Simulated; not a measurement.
# Cs2S (Pnma): the host for defect calculations, part 2 of 2

Aim: the runs on the perfect crystal Cs2S (Pnma) that a defect calculation needs first.

Plane-wave PAW DFT, LDA; single point of the host's primitive cell on a dense mesh (the session's first sound run).

So far: The starting structure; Primitive cell on a dense mesh; Self-consistent run; Defect free supercell relaxed from its symmetric sites.

### 5. Defect free supercell relaxed from displaced atoms

This step: plane-wave PAW DFT, LDA; relaxation of the defect-free supercell from random displacements, a test of the host's stability.

pristine.rattled/input.yaml reads:

```yaml
crystal:
  lattice:
    - [-8.2428210144, 5.1862888707, 10.1080324961]
    - [8.2428210144, -5.1862888707, 10.1080324961]
    - [8.2428210144, 5.1862888707, -10.1080324961]
  atoms:
    - { symbol: Cs, position: [0.037412679, 0.3976865514, 0.1102738724] }
    - { symbol: Cs, position: [0.037412679, 0.8976865514, 0.6102738724] }
    - { symbol: Cs, position: [0.537412679, 0.3976865514, 0.6102738724] }
    - { symbol: Cs, position: [0.537412679, 0.8976865514, 0.1102738724] }
    - { symbol: Cs, position: [0.462587321, 0.1023134486, 0.8897261276] }
    - { symbol: Cs, position: [0.462587321, 0.6023134486, 0.3897261276] }
    - { symbol: Cs, position: [0.962587321, 0.1023134486, 0.3897261276] }
    - { symbol: Cs, position: [0.962587321, 0.6023134486, 0.8897261276] }
    - { symbol: Cs, position: [0.462587321, 0.0728611935, 0.3602738724] }
    - { symbol: Cs, position: [0.462587321, 0.5728611935, 0.8602738724] }
    - { symbol: Cs, position: [0.962587321, 0.0728611935, 0.8602738724] }
    - { symbol: Cs, position: [0.962587321, 0.5728611935, 0.3602738724] }
    - { symbol: Cs, position: [0.037412679, 0.4271388065, 0.6397261276] }
    - { symbol: Cs, position: [0.037412679, 0.9271388065, 0.1397261276] }
    - { symbol: Cs, position: [0.537412679, 0.4271388065, 0.1397261276] }
    - { symbol: Cs, position: [0.537412679, 0.9271388065, 0.6397261276] }
    - { symbol: Cs, position: [0.3388394548, 0.1406471768, 0.551807722] }
    - { symbol: Cs, position: [0.3388394548, 0.6406471768, 0.051807722] }
    - { symbol: Cs, position: [0.8388394548, 0.1406471768, 0.051807722] }
    - { symbol: Cs, position: [0.8388394548, 0.6406471768, 0.551807722] }
    - { symbol: Cs, position: [0.1611605452, 0.3593528232, 0.448192278] }
    - { symbol: Cs, position: [0.1611605452, 0.8593528232, 0.948192278] }
    - { symbol: Cs, position: [0.6611605452, 0.3593528232, 0.948192278] }
    - { symbol: Cs, position: [0.6611605452, 0.8593528232, 0.448192278] }
    - { symbol: Cs, position: [0.1611605452, 0.2129682672, 0.801807722] }
    - { symbol: Cs, position: [0.1611605452, 0.7129682672, 0.301807722] }
    - { symbol: Cs, position: [0.6611605452, 0.2129682672, 0.301807722] }
    - { symbol: Cs, position: [0.6611605452, 0.7129682672, 0.801807722] }
    - { symbol: Cs, position: [0.3388394548, 0.2870317328, 0.198192278] }
    - { symbol: Cs, position: [0.3388394548, 0.7870317328, 0.698192278] }
    - { symbol: Cs, position: [0.8388394548, 0.2870317328, 0.698192278] }
    - { symbol: Cs, position: [0.8388394548, 0.7870317328, 0.198192278] }
    - { symbol: S, position: [0.1811960219, 0.4351406676, 0.0039446457] }
    - { symbol: S, position: [0.1811960219, 0.9351406676, 0.5039446457] }
    - { symbol: S, position: [0.6811960219, 0.4351406676, 0.5039446457] }
    - { symbol: S, position: [0.6811960219, 0.9351406676, 0.0039446457] }
    - { symbol: S, position: [0.3188039781, 0.0648593324, 0.9960553543] }
    - { symbol: S, position: [0.3188039781, 0.5648593324, 0.4960553543] }
    - { symbol: S, position: [0.8188039781, 0.0648593324, 0.4960553543] }
    - { symbol: S, position: [0.8188039781, 0.5648593324, 0.9960553543] }
    - { symbol: S, position: [0.3188039781, 0.3227486238, 0.7539446457] }
    - { symbol: S, position: [0.3188039781, 0.8227486238, 0.2539446457] }
    - { symbol: S, position: [0.8188039781, 0.3227486238, 0.2539446457] }
    - { symbol: S, position: [0.8188039781, 0.8227486238, 0.7539446457] }
    - { symbol: S, position: [0.1811960219, 0.1772513762, 0.2460553543] }
    - { symbol: S, position: [0.1811960219, 0.6772513762, 0.7460553543] }
    - { symbol: S, position: [0.6811960219, 0.1772513762, 0.7460553543] }
    - { symbol: S, position: [0.6811960219, 0.6772513762, 0.2460553543] }
basis:
  ecutwfc: 340
  xc_grid: 2
hamiltonian:
  xc: lda
kpoints:
  mp_grid: { grid: [1, 1, 1] }
scf:
  occupations: { method: fermi_dirac, width: 0.01 }
  max_iter: 80
output:
  forces: true
relax:
  f_tol: 0.01
  max_steps: 120
  random_displacement: { amplitude: 0.08, seed: 57 }
checkpoint:
  write: "../pristine.rattled.run"
  compress: false
  write_wavefunctions: false
  write_every: 100000
```

Started as:

```sh
$ dft run input.yaml --threads 4 --pin off --max-ram 7536MiB --backend cpu --events-out ev --progress --plain --runs-dir out
```

Numbers of over 12 decimals in the logs are rounded to 6 here.

Output:

```text
[...]
Crystal: 48 atoms, lattice volume = 1728.459 Å³
Basis set: ecut = 340 eV, 24601 PW (Γ), exchange–correlation on 180×180×180 points (8 copies of the dense FFT grid, shifted against one another)
Bands: 240, of which v1, the nominal top of the filled ones, is band 192 counted from 1 (191 counted from 0)
Symmetry: 1 space group operations
k-points: 1
[...]
SCF iter   1: F=—  HF=-190122.105935 eV  |F-HF|=—  |Δ(HF+E_count)|=         —  Δρ=4.46e-3  dr2=5.64e-1  ethr=1.77e-3  ⟨swp⟩=9.0  Hψ=1184  notcnv=0  defer=35
[...]
SCF iter   7: F=-190121.951213 eV  HF=-190121.951213 eV  |F-HF|=2.26e-8  |Δ(HF+E_count)|=   9.09e-7  Δρ=1.79e-6  dr2=6.61e-8  ethr=6.51e-10  ⟨swp⟩=4.0  Hψ=756  notcnv=0
SCF 1 converged in 7 iterations: F = -190121.951213 eV  dr2 = 6.61e-8
[...]
relax step   1: F+E_penalty+E_count = -190121.95121276 eV  Δ(F+E_penalty+E_count) = +0.000e0 eV  max|allowed force component| = 3.373e-1 eV/Å  Δτ_max = 0.0000 Å  (7 SCF iters, dr2 threshold 2.50e-6 eV, accepted)
[...]
relax step   2: F+E_penalty+E_count = -190122.25910557 eV  Δ(F+E_penalty+E_count) = -3.079e-1 eV  max|allowed force component| = 9.484e-2 eV/Å  Δτ_max = 0.1015 Å  (6 SCF iters, dr2 threshold 7.11e-6 eV, accepted)
relax step   3: F+E_penalty+E_count = -190122.30039481 eV  Δ(F+E_penalty+E_count) = -4.129e-2 eV  max|allowed force component| = 6.318e-3 eV/Å  Δτ_max = 0.0730 Å  (6 SCF iters, dr2 threshold 5.62e-7 eV, accepted)
iter 1 solved again at ethr=3.99e-11 eV; its pass at ethr=3.10e-3 eV (dr2=1.53e-7 eV) is discarded
[...]
SCF iter   2: F=-190122.300395 eV  HF=-190122.300395 eV  |F-HF|=1.58e-8  |Δ(HF+E_count)|=   2.07e-8  Δρ=1.51e-6  dr2=5.38e-8  ethr=2.60e-11  ⟨swp⟩=3.0  Hψ=642  notcnv=0
SCF 4 converged in 2 iterations: F = -190122.300395 eV  dr2 = 5.38e-8
relax step   4: F+E_penalty+E_count = -190122.30039483 eV  Δ(F+E_penalty+E_count) = -2.555e-8 eV  max|allowed force component| = 6.314e-3 eV/Å  Δτ_max = 0.0000 Å  (2 SCF iters, accepted)
SCF converged after 2 iterations
Free energy (F): -190122.300395 eV
[...]
Internal energy: -190122.300395 eV  (E = F + TS)
E sigma→0 (E₀):  -190122.300395 eV
Fermi energy:    6.854299 eV
[...]
--- Forces (eV/Å), atoms counted from 1 ---
  atom   1  Cs     0.00188400     0.00507052    -0.00431415
  atom   2  Cs     0.00125091    -0.00259932     0.00259256
  atom   3  Cs     0.00430402    -0.00079626    -0.00049402
  atom   4  Cs    -0.00006584    -0.00373169     0.00157947
  atom   5  Cs     0.00071673    -0.00201876    -0.00287156
  atom   6  Cs    -0.00238313    -0.00106025    -0.00335203
  atom   7  Cs    -0.00376701    -0.00013136    -0.00395770
  atom   8  Cs    -0.00055978     0.00408260     0.00007344
  atom   9  Cs    -0.00044041    -0.00113081    -0.00382639
  atom  10  Cs     0.00213146     0.00602062    -0.00329161
  atom  11  Cs    -0.00182289     0.00091262     0.00034521
  atom  12  Cs    -0.00052649    -0.00089337     0.00208313
  atom  13  Cs     0.00177320    -0.00121500    -0.00161404
  atom  14  Cs    -0.00143915     0.00061044     0.00255534
  atom  15  Cs     0.00414098     0.00072978     0.00350372
  atom  16  Cs     0.00434897     0.00059734     0.00447257
  atom  17  Cs     0.00152247    -0.00025438     0.00171499
  atom  18  Cs    -0.00147064     0.00139031     0.00094150
  atom  19  Cs     0.00197988    -0.00280077    -0.00178608
  atom  20  Cs     0.00353438     0.00349757    -0.00075571
  atom  21  Cs    -0.00122597    -0.00068286     0.00001310
  atom  22  Cs    -0.00022143    -0.00146250    -0.00096525
  atom  23  Cs    -0.00258240    -0.00280242    -0.00196834
  atom  24  Cs    -0.00456017    -0.00148739     0.00123744
  atom  25  Cs     0.00229885    -0.00012334     0.00085460
  atom  26  Cs    -0.00305107    -0.00005183    -0.00179235
  atom  27  Cs    -0.00079588    -0.00120241     0.00126830
  atom  28  Cs     0.00010011     0.00182874     0.00155875
  atom  29  Cs     0.00156174    -0.00111518     0.00124737
  atom  30  Cs    -0.00343042     0.00222476    -0.00451972
  atom  31  Cs     0.00216461     0.00253635    -0.00111867
  atom  32  Cs     0.00195212    -0.00136669     0.00214761
  atom  33  S     -0.00256920    -0.00219164    -0.00148234
  atom  34  S     -0.00400298     0.00089312     0.00287787
  atom  35  S     -0.00006518     0.00187915     0.00033911
  atom  36  S      0.00264555    -0.00006634    -0.00430935
  atom  37  S      0.00631385    -0.00288221     0.00074613
  atom  38  S     -0.00239860    -0.00275147     0.00376387
  atom  39  S     -0.00272520    -0.00056320     0.00301583
  atom  40  S      0.00251014     0.00282373    -0.00034079
  atom  41  S      0.00072625     0.00143144    -0.00008019
  atom  42  S     -0.00072238    -0.00120314     0.00198919
  atom  43  S     -0.00192508     0.00095003     0.00116535
  atom  44  S      0.00174593    -0.00492950     0.00079276
  atom  45  S     -0.00072831     0.00186978    -0.00012910
  atom  46  S     -0.00123920    -0.00019808     0.00006370
  atom  47  S     -0.00225351     0.00068322    -0.00369376
  atom  48  S     -0.00262981     0.00167825     0.00372601
  max |Σ_I F_I| component: 5.79e-6 eV/Å
--- Relaxed structure (4 steps of the walk, 4 accepted, 0 SCFs on fresh bases) ---
  F+E_penalty+E_count = -190122.30039483 eV   max|allowed force component| = 6.314e-3 eV/Å
  atoms:
    - { symbol: Cs, position: [0.038881, 0.400506, 0.110979] }
    - { symbol: Cs, position: [0.038944, 0.899668, 0.611851] }
    - { symbol: Cs, position: [0.538480, 0.399686, 0.610890] }
    - { symbol: Cs, position: [0.539982, 0.899947, 0.112369] }
    - { symbol: Cs, position: [0.463462, 0.101915, 0.890174] }
    - { symbol: Cs, position: [0.462167, 0.601721, 0.389543] }
    - { symbol: Cs, position: [0.962729, 0.102027, 0.390039] }
    - { symbol: Cs, position: [0.961883, 0.601791, 0.888835] }
    - { symbol: Cs, position: [0.463091, 0.073710, 0.361974] }
    - { symbol: Cs, position: [0.461488, 0.573536, 0.860253] }
    - { symbol: Cs, position: [0.962181, 0.073499, 0.861338] }
    - { symbol: Cs, position: [0.962604, 0.573591, 0.361894] }
    - { symbol: Cs, position: [0.039462, 0.428119, 0.639914] }
    - { symbol: Cs, position: [0.038515, 0.928103, 0.139486] }
    - { symbol: Cs, position: [0.538110, 0.427789, 0.138655] }
    - { symbol: Cs, position: [0.539431, 0.927965, 0.640082] }
    - { symbol: Cs, position: [0.339099, 0.141353, 0.552893] }
    - { symbol: Cs, position: [0.338702, 0.642091, 0.053202] }
    - { symbol: Cs, position: [0.839570, 0.142123, 0.053519] }
    - { symbol: Cs, position: [0.838511, 0.641293, 0.552251] }
    - { symbol: Cs, position: [0.162113, 0.359725, 0.447400] }
    - { symbol: Cs, position: [0.162913, 0.860118, 0.948666] }
    - { symbol: Cs, position: [0.662517, 0.360355, 0.948219] }
    - { symbol: Cs, position: [0.662481, 0.859834, 0.448374] }
    - { symbol: Cs, position: [0.162581, 0.214502, 0.802870] }
    - { symbol: Cs, position: [0.162186, 0.715536, 0.303451] }
    - { symbol: Cs, position: [0.662692, 0.215144, 0.303534] }
    - { symbol: Cs, position: [0.661985, 0.714893, 0.802786] }
    - { symbol: Cs, position: [0.338817, 0.286061, 0.197244] }
    - { symbol: Cs, position: [0.339294, 0.787435, 0.698699] }
    - { symbol: Cs, position: [0.839156, 0.286825, 0.697933] }
    - { symbol: Cs, position: [0.838903, 0.786238, 0.197845] }
    - { symbol: S, position: [0.182539, 0.435862, 0.003910] }
    - { symbol: S, position: [0.181854, 0.936239, 0.504451] }
    - { symbol: S, position: [0.681604, 0.435865, 0.503618] }
    - { symbol: S, position: [0.683069, 0.936089, 0.004431] }
    - { symbol: S, position: [0.319941, 0.065258, 0.997001] }
    - { symbol: S, position: [0.318702, 0.566018, 0.497200] }
    - { symbol: S, position: [0.819237, 0.065692, 0.497508] }
    - { symbol: S, position: [0.819047, 0.565689, 0.996432] }
    - { symbol: S, position: [0.318846, 0.322616, 0.753414] }
    - { symbol: S, position: [0.319476, 0.823143, 0.254969] }
    - { symbol: S, position: [0.819045, 0.322969, 0.254187] }
    - { symbol: S, position: [0.819567, 0.822469, 0.754363] }
    - { symbol: S, position: [0.182434, 0.178721, 0.246843] }
    - { symbol: S, position: [0.182053, 0.678970, 0.746945] }
    - { symbol: S, position: [0.682605, 0.179128, 0.747319] }
    - { symbol: S, position: [0.681441, 0.678665, 0.246300] }
```

Run time: 13 s. Hardware: 4 threads of Intel Xeon Platinum 8488C (Sapphire Rapids), shared host; peak memory 1.3 GiB; 48 s of CPU time.

The steps of the relaxation:

```csv
step,energy less that of the first step (eV),largest force component (eV/Å)
1,0.0000,0.3373
2,-0.3079,0.0948
3,-0.3492,0.0063
4,-0.3492,0.0063
```

The atoms that moved most (Å, from the sites as typed, ahead of the random displacement, the mean shift of all atoms taken out):

```
atom      dx      dy      dz  length
 Cs1   0.011  -0.006   0.026   0.029
Cs29  -0.021  -0.002  -0.011   0.024
Cs12   0.014   0.003  -0.019   0.024
Cs13  -0.013   0.004   0.018   0.023
Cs26   0.021  -0.002   0.009   0.023
Cs18   0.019  -0.003  -0.011   0.022
Cs11   0.012  -0.002  -0.019   0.022
 Cs4   0.009   0.010   0.017   0.022
```

The relaxation ends 7.3 meV an atom lower than the displaced start, with a largest force component of 0.0063 eV/Å.

### 6. Results

| Quantity | Value |
| --- | --- |
| supercell relaxed in its symmetry less the displaced and relaxed one | 0.000 eV |
| energy an atom at the zone centre alone less that on the dense mesh | 0.003 eV |

Step 5: The energy fell by 0.349 eV from the randomly displaced start; against the sites as typed, Cs1 ends farthest off, by 0.03 Å, once the mean shift is taken out. The displaced cell ends within 0.01 eV of the symmetric one relaxed in its symmetry, so no lower structure shows in this supercell. All at zero temperature.

[Logs are printed without paths, hosts, clocks, repeated set-up lines and the standing remarks that a program may print on its own settings, such as how far it seeks lower states.]

[Hosts, paths, dates, database ids (printed as entryN), source tags and the programs' standing remarks are cut or masked in the printed files.]

[Runs of the host that timed out are not shown.]

[For some hosts the program warned that the k-mesh of the response run may be too coarse for force constants and the static dielectric constant; such warnings are not always shown.]

[The program warned that the k-mesh of a response run behind this text may be too coarse: force constants, and the static dielectric constant and all else formed from them, are not shown converged.]
